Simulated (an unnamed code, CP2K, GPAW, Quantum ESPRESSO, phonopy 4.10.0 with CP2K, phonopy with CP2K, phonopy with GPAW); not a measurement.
# SnO2 (Cassiterite): modes at Γ in several programs, part 2 of 2

Aim: the zone-centre modes of SnO2 (Cassiterite) from the forces on displaced atoms, in more than one program.

GPAW 26.7.0; DFT PBE, scalar-relativistic, plane waves, GPAW PAW setups (first level; the others are named where they enter).

So far. Step 6 (From forces to phonons, GPAW PBE (own cell)): The lowest optical mode at Γ lies at 97 cm⁻¹. Step 7 (Atoms to rest in the given cell, CP2K PBE …): The free energy falls by 0.0 meV an atom, and the optimiser's largest gradient ends at 1.0e-5 eV/Å.

### 8. Displaced cells, CP2K PBE DZVP-MOLOPT-SR-GTH

Level of this step: DFT PBE, Gaussian and plane waves, DZVP-MOLOPT-SR-GTH basis, GTH pseudopotentials (CP2K).

File forces.py:

```python
import os
import numpy as np
from ase.io import read, write
from ase.units import Rydberg
from ase.calculators.cp2k import CP2K
from glob import glob

INP = '''&FORCE_EVAL
 &DFT
  &XC
   &XC_FUNCTIONAL PBE
   &END
  &END
  &MGRID
   REL_CUTOFF 60
  &END
  &QS
   EPS_DEFAULT 1E-12
  &END
  &KPOINTS
   SCHEME MONKHORST-PACK 6 6 8
   GAMMA_CENTERED T
  &END
  &SCF
   EPS_SCF 2E-8
   SCF_GUESS ATOMIC
   ADDED_MOS 12
   &DIAGONALIZATION
   &END
   &MIXING
    METHOD BROYDEN_MIXING
    ALPHA 0.2
    NBUFFER 10
   &END
   &SMEAR
    METHOD FERMI_DIRAC
    ELECTRONIC_TEMPERATURE 300
   &END
  &END
 &END
&END'''

def calculator(label):
    return CP2K(command='mpirun -n 4 cp2k.psmp -s', label=label, xc=None, basis_set='DZVP-MOLOPT-SR-GTH', basis_set_file='BASIS_MOLOPT',
                potential_file='GTH_POTENTIALS', pseudo_potential='GTH-PBE', cutoff=1200 * Rydberg, max_scf=200,
                stress_tensor=False, print_level='MEDIUM', inp=INP)

forces = []
for name in sorted(glob('POSCAR-*')):
    atoms = read(name, format='vasp')
    atoms.calc = calculator(name.replace('POSCAR', 'disp'))
    forces.append(atoms.get_forces())
    print(name, 'energy', round(atoms.get_potential_energy(), 6), 'eV  largest force', round(float(abs(forces[-1]).max()), 5), 'eV/A', flush=True)
    atoms.calc.close()
np.save('forces.npy', np.array(forces))
```

File POSCAR:

```
Sn O 
 1.0000000000000000
     4.8177519000000002    0.0000000000000000    0.0000000000000000
     0.0000000000000000    4.8177519000000002    0.0000000000000000
     0.0000000000000000    0.0000000000000000    3.2300153999999996
 Sn  O  
   2   4
Direct
  0.0000000000000000  0.0000000000000000  0.0000000000000000
  0.5000000000000000  0.5000000000000000  0.5000000000000000
  0.3066794000000000  0.3066794000000000  0.0000000000000000
  0.1933206000000000  0.8066794000000000  0.5000000000000000
  0.6933206000000000  0.6933206000000000  0.0000000000000000
  0.8066794000000000  0.1933206000000000  0.5000000000000000
```

File displace.py:

```python
import phonopy
from phonopy.interface.calculator import read_crystal_structure, write_supercells_with_displacements

cell, info = read_crystal_structure('POSCAR', interface_mode='vasp')
ph = phonopy.Phonopy(cell, supercell_matrix=[1, 1, 1], primitive_matrix='P')
ph.generate_displacements(distance=0.02)
write_supercells_with_displacements('vasp', ph.supercell, ph.supercells_with_displacements)
ph.save('phonopy_disp.yaml')
print(len(ph.supercells_with_displacements), 'displaced supercells of', len(ph.supercell), 'atoms')
```

Command:

```bash
> python displace.py
> python forces.py
```

Output:

```text
POSCAR-001 energy -1936.143612 eV  largest force 0.35718 eV/A
POSCAR-002 energy -1936.145199 eV  largest force 0.20226 eV/A
POSCAR-003 energy -1936.145184 eV  largest force 0.20644 eV/A
```

Hardware: 4 MPI ranks of AMD EPYC 7R13 (Zen 3), shared host.

Worked out from the results:

| Item | Value |
| --- | --- |
| net force left over, by displaced cell | 2.00e-5, 0.00193, 0.0037 eV/Å |

The largest force components lie between 0.20 and 0.36 eV/Å.

### 9. From forces to phonons, CP2K PBE DZVP-MOLOPT-SR-GTH

File phonons.py:

```python
import numpy as np
import phonopy

ph = phonopy.load('phonopy_disp.yaml', produce_fc=False, is_nac=False)
f = np.load('forces.npy')
ph.forces = f - f.mean(axis=1, keepdims=True)
ph.produce_force_constants()
ph.symmetrize_force_constants()
ph.run_qpoints([[0, 0, 0]])
print('THz', np.round(ph.qpoints.frequencies[0], 3))
ph.set_irreps([0, 0, 0], degeneracy_tolerance=0.05)
ph.show_irreps()
```

Command:

```bash
> python phonons.py
```

Output:

```text
THz [-0.    -0.     0.     2.643  4.253  6.382  6.382  7.887  7.887 10.339
 13.213 13.714 13.714 16.456 16.873 16.873 18.15  21.456]

-------------------------------
  Irreducible representations
-------------------------------
q-point: [0. 0. 0.]
Point group: 4/mmm
Point group at q-point: 4/mmm

Original rotation matrices:

     1         2         3         4         5         6
 --------  --------  --------  --------  --------  --------
  1  0  0  -1  0  0   0 -1  0   0  1  0  -1  0  0   1  0  0
  0  1  0   0 -1  0   1  0  0  -1  0  0   0 -1  0   0  1  0
  0  0  1   0  0 -1   0  0  1   0  0 -1   0  0  1   0  0 -1

     7         8         9        10        11        12
 --------  --------  --------  --------  --------  --------
  0  1  0   0 -1  0   1  0  0  -1  0  0   0 -1  0   0  1  0
 -1  0  0   1  0  0   0 -1  0   0  1  0  -1  0  0   1  0  0
  0  0  1   0  0 -1   0  0 -1   0  0  1   0  0 -1   0  0  1

    13        14        15        16
 --------  --------  --------  --------
 -1  0  0   1  0  0   0  1  0   0 -1  0
  0  1  0   0 -1  0   1  0  0  -1  0  0
  0  0 -1   0  0  1   0  0 -1   0  0  1

Transformation matrix:

 1.000  0.000  0.000
 0.000  1.000  0.000
 0.000  0.000  1.000

Rotation matrices after transformation matrix:

     E         i        C4        S4        C2        sgh
 --------  --------  --------  --------  --------  --------
  1  0  0  -1  0  0   0 -1  0   0  1  0  -1  0  0   1  0  0
  0  1  0   0 -1  0   1  0  0  -1  0  0   0 -1  0   0  1  0
  0  0  1   0  0 -1   0  0  1   0  0 -1   0  0  1   0  0 -1

    C4        S4        C2'       sgv      C2''       sgd
 --------  --------  --------  --------  --------  --------
  0  1  0   0 -1  0   1  0  0  -1  0  0   0 -1  0   0  1  0
 -1  0  0   1  0  0   0 -1  0   0  1  0  -1  0  0   1  0  0
  0  0  1   0  0 -1   0  0 -1   0  0  1   0  0 -1   0  0  1

    C2'       sgv      C2''       sgd
 --------  --------  --------  --------
 -1  0  0   1  0  0   0  1  0   0 -1  0
  0  1  0   0 -1  0   1  0  0  -1  0  0
  0  0 -1   0  0  1   0  0 -1   0  0  1

Character table:

  1 (  -0.000): Not found. Try adjusting tolerance value in IRREPS.
    ( 3,   0.0) ( 3, 180.0) ( 1,   0.0) ( 1, 180.0) ( 1, 180.0) ( 1,   0.0)
    ( 1,   0.0) ( 1, 180.0) ( 1, 180.0) ( 1,   0.0) ( 1, 180.0) ( 1,   0.0)
    ( 1, 180.0) ( 1,   0.0) ( 1, 180.0) ( 1,   0.0)

  4 (   2.643): B1g
    ( 1,   0.0) ( 1,   0.0) ( 1, 180.0) ( 1, 180.0) ( 1,   0.0) ( 1,   0.0)
    ( 1, 180.0) ( 1, 180.0) ( 1,   0.0) ( 1,   0.0) ( 1, 180.0) ( 1, 180.0)
    ( 1,   0.0) ( 1,   0.0) ( 1, 180.0) ( 1, 180.0)

  5 (   4.253): B1u
    ( 1,   0.0) ( 1, 180.0) ( 1, 180.0) ( 1,   0.0) ( 1,   0.0) ( 1, 180.0)
    ( 1, 180.0) ( 1,   0.0) ( 1,   0.0) ( 1, 180.0) ( 1, 180.0) ( 1,   0.0)
    ( 1,   0.0) ( 1, 180.0) ( 1, 180.0) ( 1,   0.0)

  6 (   6.382): Eu
    ( 2,   0.0) ( 2, 180.0) ( 0,   0.0) ( 0,   0.0) ( 2, 180.0) ( 2,   0.0)
    ( 0,   0.0) ( 0,   0.0) ( 0,   0.0) ( 0,   0.0) ( 0,   0.0) ( 0,   0.0)
    ( 0,   0.0) ( 0,   0.0) ( 0,   0.0) ( 0,   0.0)

  8 (   7.887): Eu
    ( 2,   0.0) ( 2, 180.0) ( 0,   0.0) ( 0,   0.0) ( 2, 180.0) ( 2,   0.0)
    ( 0,   0.0) ( 0,   0.0) ( 0,   0.0) ( 0,   0.0) ( 0,   0.0) ( 0,   0.0)
    ( 0,   0.0) ( 0,   0.0) ( 0,   0.0) ( 0,   0.0)

 10 (  10.339): A2g
    ( 1,   0.0) ( 1,   0.0) ( 1,   0.0) ( 1,   0.0) ( 1,   0.0) ( 1,   0.0)
    ( 1,   0.0) ( 1,   0.0) ( 1, 180.0) ( 1, 180.0) ( 1, 180.0) ( 1, 180.0)
    ( 1, 180.0) ( 1, 180.0) ( 1, 180.0) ( 1, 180.0)

 11 (  13.213): A2u
    ( 1,   0.0) ( 1, 180.0) ( 1,   0.0) ( 1, 180.0) ( 1,   0.0) ( 1, 180.0)
    ( 1,   0.0) ( 1, 180.0) ( 1, 180.0) ( 1,   0.0) ( 1, 180.0) ( 1,   0.0)
    ( 1, 180.0) ( 1,   0.0) ( 1, 180.0) ( 1,   0.0)

 12 (  13.714): Eg
    ( 2,   0.0) ( 2,   0.0) ( 0,   0.0) ( 0,   0.0) ( 2, 180.0) ( 2, 180.0)
    ( 0,   0.0) ( 0,   0.0) ( 0,   0.0) ( 0,   0.0) ( 0,   0.0) ( 0,   0.0)
    ( 0,   0.0) ( 0,   0.0) ( 0,   0.0) ( 0,   0.0)

 14 (  16.456): B1u
    ( 1,   0.0) ( 1, 180.0) ( 1, 180.0) ( 1,   0.0) ( 1,   0.0) ( 1, 180.0)
    ( 1, 180.0) ( 1,   0.0) ( 1,   0.0) ( 1, 180.0) ( 1, 180.0) ( 1,   0.0)
    ( 1,   0.0) ( 1, 180.0) ( 1, 180.0) ( 1,   0.0)

 15 (  16.873): Eu
    ( 2,   0.0) ( 2, 180.0) ( 0,   0.0) ( 0,   0.0) ( 2, 180.0) ( 2,   0.0)
    ( 0,   0.0) ( 0,   0.0) ( 0,   0.0) ( 0,   0.0) ( 0,   0.0) ( 0,   0.0)
    ( 0,   0.0) ( 0,   0.0) ( 0,   0.0) ( 0,   0.0)

 17 (  18.150): A1g
    ( 1,   0.0) ( 1,   0.0) ( 1,   0.0) ( 1,   0.0) ( 1,   0.0) ( 1,   0.0)
    ( 1,   0.0) ( 1,   0.0) ( 1,   0.0) ( 1,   0.0) ( 1,   0.0) ( 1,   0.0)
    ( 1,   0.0) ( 1,   0.0) ( 1,   0.0) ( 1,   0.0)

 18 (  21.456): B2g
    ( 1,   0.0) ( 1,   0.0) ( 1, 180.0) ( 1, 180.0) ( 1,   0.0) ( 1,   0.0)
    ( 1, 180.0) ( 1, 180.0) ( 1, 180.0) ( 1, 180.0) ( 1,   0.0) ( 1,   0.0)
    ( 1, 180.0) ( 1, 180.0) ( 1,   0.0) ( 1,   0.0)
```

Worked out from the results:

```yaml
highest_optical_zone_centre_mode_no_lo_to_term: 715.7 cm⁻¹
lowest_optical_zone_centre_mode: 88.18 cm⁻¹
```

No LO-TO term; unit eigenvectors of the mass-weighted matrix. Modes at Γ, with each element's share of the kinetic energy:

| mode | frequency (cm⁻¹) | Sn % | O % |
| --- | --- | --- | --- |
| 1 | 0.0 | 79 | 21 |
| 2 | 0.0 | 79 | 21 |
| 3 | 0.0 | 79 | 21 |
| 4 | 88.2 | 0 | 100 |
| 5 | 141.9 | 93 | 7 |
| 6 | 212.9 | 18 | 82 |
| 7 | 212.9 | 18 | 82 |
| 8 | 263.1 | 96 | 4 |
| 9 | 263.1 | 96 | 4 |
| 10 | 344.9 | 0 | 100 |
| 11 | 440.8 | 21 | 79 |
| 12 | 457.5 | 0 | 100 |
| 13 | 457.5 | 0 | 100 |
| 14 | 548.9 | 7 | 93 |
| 15 | 562.8 | 8 | 92 |
| 16 | 562.8 | 8 | 92 |
| 17 | 605.4 | 0 | 100 |
| 18 | 715.7 | 0 | 100 |

The highest optical mode goes from 709 cm⁻¹ in the first level to 716 cm⁻¹ in the same cell.

### 10. The two compared: GPAW PBE 400 (own cell) and CP2K PBE DZVP-MOLOPT-SR-GTH 1200

Modes are matched by rank at each shared wavevector, so modes of unlike symmetry can be paired where their order differs.

Worked out from the results:

```yaml
root_mean_square_difference: 12.73 cm⁻¹
largest_difference: 26.9 cm⁻¹
```

The 12 of 15 modes that differ most. Frequencies side by side:

| q (reciprocal lattice) | mode | GPAW PBE 400 (own cell) (cm⁻¹) | CP2K PBE DZVP-MOLOPT-SR-GTH 1200 (cm⁻¹) |
| --- | --- | --- | --- |
| 0 0 0 | 4 | 97.35 | 88.18 |
| 0 0 0 | 5 | 152.4 | 141.9 |
| 0 0 0 | 6 | 215.5 | 212.9 |
| 0 0 0 | 7 | 215.5 | 212.9 |
| 0 0 0 | 10 | 322.7 | 344.9 |
| 0 0 0 | 11 | 446.6 | 440.8 |
| 0 0 0 | 12 | 484.4 | 457.5 |
| 0 0 0 | 13 | 484.4 | 457.5 |
| 0 0 0 | 15 | 550.6 | 562.8 |
| 0 0 0 | 16 | 568 | 562.8 |
| 0 0 0 | 17 | 600.5 | 605.4 |
| 0 0 0 | 18 | 708.8 | 715.7 |

The largest difference on the solved modes is 26.9 cm⁻¹, 3.8 % of the first level's highest frequency, between 484 and 457 cm⁻¹ as paired by rank.

### 11. All levels side by side

Results are set side by side.

Optical modes at the zone centre, no LO-TO term. Levels:

| level | volume (Å³/atom) | highest (cm⁻¹) | median (cm⁻¹) | lowest optical (cm⁻¹) | imaginary modes |
| --- | --- | --- | --- | --- | --- |
| GPAW PBE 400 (own cell) | 12.49 | 708.8 | 446.6 | 97.3 | 0 |
| CP2K PBE DZVP-MOLOPT-SR-GTH 1200 | 12.49 | 715.7 | 440.8 | 88.2 | 0 |

The highest mode spans 708.8 to 715.7 cm⁻¹ over the rows.

### 12. Results

| Property | Result |
| --- | --- |
| space group after relaxation | P4_2/mnm |
| highest and lowest optical mode, GPAW PBE 400 (own cell) | 709 and 97 cm⁻¹ |
| highest and lowest optical mode, CP2K PBE DZVP-MOLOPT-SR-GTH 1200 | 716 and 88 cm⁻¹ |
| highest optical zone-centre mode (no LO-TO term) (first level) | 708.8 cm⁻¹ |

In words: With GPAW PBE the optical modes of SnO2 (Cassiterite) at the zone centre run from 97 to 709 cm⁻¹, so it is stable at Γ. Without the LO-TO term the highest polar mode is the transverse one. In the first level's cell, CP2K PBE DZVP-MOLOPT-SR-GTH 1200 misses GPAW PBE 400 by 1.8 % of its highest frequency (root mean square). The forces of GPAW PBE (own cell) don't sum to zero, a ripple of the grid, which takes part in the differences above. Where modes are paired by rank, a crossing of modes can hide larger changes than these shares show. No phonons were obtained from Quantum ESPRESSO PBE. No row of the table has an imaginary mode at the zone centre; other wavevectors were not solved. No LO-TO term was added to the displaced-cell results, so polar modes near Γ lack their splitting. These are harmonic frequencies at zero temperature: anharmonic shifts and linewidths and thermal expansion are left out.

[Host names and launcher messages were left out of these logs when they were recorded.]

[Logs are printed without paths, hosts, clocks, repeated set-up lines and the standing remarks that a program may print on its own settings, such as how far it seeks lower states.]

[Hosts, paths, dates, database ids (printed as entryN), source tags and the programs' standing remarks are cut or masked in the printed files.]

[This study's Quantum ESPRESSO runs used version 7.5.]
